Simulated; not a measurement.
In doubt: masses and optical values from hybrid runs of this build are listed as unsure (in some of the runs), which bears on the screening that GW takes from such a start.

CaSnO3 (Megawite), computed twice by G0W0.

```cif
data_structure
_symmetry_space_group_name_H-M 'P 1'
_symmetry_Int_Tables_number 1
_cell_length_a 5.6810
_cell_length_b 7.9060
_cell_length_c 5.5320
_cell_angle_alpha 90.000
_cell_angle_beta 90.000
_cell_angle_gamma 90.000
_cell_volume 248.46
loop_
_atom_site_label
_atom_site_type_symbol
_atom_site_fract_x
_atom_site_fract_y
_atom_site_fract_z
_atom_site_occupancy
Ca1 Ca 0.05090 0.25000 0.98690 1
Ca2 Ca 0.94910 0.75000 0.01310 1
Ca3 Ca 0.44910 0.75000 0.48690 1
Ca4 Ca 0.55090 0.25000 0.51310 1
Sn5 Sn 0.50000 0.00000 0.00000 1
Sn6 Sn 0.50000 0.50000 0.00000 1
Sn7 Sn 0.00000 0.00000 0.50000 1
Sn8 Sn 0.00000 0.50000 0.50000 1
O9 O 0.46150 0.25000 0.09940 1
O10 O 0.53850 0.75000 0.90060 1
O11 O 0.03850 0.75000 0.59940 1
O12 O 0.96150 0.25000 0.40060 1
O13 O 0.29810 0.05140 0.69920 1
O14 O 0.70190 0.55140 0.30080 1
O15 O 0.20190 0.94860 0.19920 1
O16 O 0.79810 0.44860 0.80080 1
O17 O 0.70190 0.94860 0.30080 1
O18 O 0.29810 0.44860 0.69920 1
O19 O 0.79810 0.05140 0.80080 1
O20 O 0.20190 0.55140 0.19920 1
```

The cell and positions come from the Crystallography Open Database and are kept as given unless a step says otherwise. PAW set soft_2, made with PBE.

The first (start LDA, 2×2×2 mesh, 434 empty bands, screening to 84 eV; 1 × NVIDIA GB200 (shared by 2 runs) with 24 threads of Arm Neoverse V2, shared host) gave, on its mesh: starting gap 2.52 eV, G0W0 gap 4.11 eV, RPA ε∞ (mean) 4.49, 4.8 s.

The second gave: starting gap 4.90 eV, G0W0 gap 5.17 eV, RPA ε∞ (mean) 3.22, 25 s.

What was changed in the input? Choose among start, files, mesh, bands and cutoff, frequency model or another key.

Changed: start from LDA to PBE0. A jump of this size in the start, with ε∞ moving the other way, marks another functional. Other changes could give like numbers; this is the one that was made.

Limits: not at the basis limit; no spin-orbit coupling; coarse k mesh.

[Paths, hosts, dates, memory and timing lines, banners, echoed tables and standing remarks are left out of the program output.]

[Logs are printed without paths, hosts, clocks, repeated set-up lines and the standing remarks that a program may print on its own settings, such as how far it seeks lower states.]

[Runs of the session that timed out or met a known fault of the program may be left out.]

[Cells called generated may have been cut or substituted from an entry of the Crystallography Open Database or the Materials Project.]

[Hosts, paths, dates, database ids (printed as entryN), source tags and the programs' standing remarks are cut or masked in the printed files.]
